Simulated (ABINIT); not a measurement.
PbSe (Clausthalite), treated twice.

```xyz
2
Lattice="0.0000 3.0607 3.0607 3.0606 0.0000 3.0606 3.0606 3.0607 0.0000" Properties=species:S:1:pos:R:3 pbc="T T T"
Pb    0.0000    0.0000    0.0000
Se    3.0606    3.0606    3.0606
```

The cell and positions come from the Crystallography Open Database and are kept as given unless a step says otherwise. Spin-orbit coupling is left out unless a run names it.

The first (ABINIT, G0W0 on PBE, norm-conserving files, 4×4×4 mesh, 153 bands, screening to 163.3 eV, Godby-Needs plasmon pole) moved the gap on the mesh from 0.30 eV to 0.35 eV.

**Question.** What gap does the second give (ABINIT, self-consistent COHSEX on PBE, norm-conserving files, 4×4×4 mesh, 153 bands, screening to 163.3 eV, static, carried to self-consistency)?

0.92 eV, that is +0.58 eV from the first. The static self-energy lacks the factor Z, and iterating it weakens the screening, so it overshoots.

The 4×4×4 mesh is coarse for this cell, which bears on the long-range parts of exchange and screening.

Where an edge is built on 6p states of lead, bismuth or thallium, scalar-relativistic gaps usually stand too wide, by a few tenths to over one eV.

Wall times in the study that this comes from, which may hold more runs than are used here (ABINIT, PBE, PbSe, 2 atoms, cutoff 48 Ha), all on 8 MPI ranks of Arm Neoverse N1, shared host:

| run | k-mesh | bands | screening cutoff | frequencies | runs | wall time |
| --- | --- | --- | --- | --- | --- | --- |
| SCF | 6×6×6 | – | – | – | 1 | 31 s |
| states at fixed density | 4×4×4 | 167 | – | – | 1 | 71 s |
| screening | 4×4×4 | 153 | 6 Ha | plasmon pole | 1 | 2.3 min |
| G0W0 self-energy | 4×4×4 | 153 | 6 Ha | plasmon pole | 1 | 25 s |
| self-consistent COHSEX self-energy, one cycle | 4×4×4 | 153 | 6 Ha | – | 7 | 3.4 to 3.6 min each |
| screening, one cycle | 4×4×4 | 153 | 6 Ha | – | 12 | 21 s to 1.8 min each |

Each time is that of one step. Some steps read the files of earlier runs, which need not all be listed here.

[Paths, hosts, dates, memory and timing lines, banners, echoed tables and standing remarks are left out of the program output.]

[Logs are printed without paths, hosts, clocks, repeated set-up lines and the standing remarks that a program may print on its own settings, such as how far it seeks lower states.]

[Runs of the session that timed out or met a known fault of the program may be left out.]

[Hosts, paths, dates, database ids (printed as entryN), source tags and the programs' standing remarks are cut or masked in the printed files.]

[G0W0 gaps are taken among the corrected bands and points alone; a level outside them can change the order at an edge.]

[Where the unnamed code stands beside ABINIT at settings called matched, ABINIT's density can come from a denser mesh and the files from another edition; pairs whose starting gaps differed by over 0.03 eV were left out, so agreement reads better than it is.]
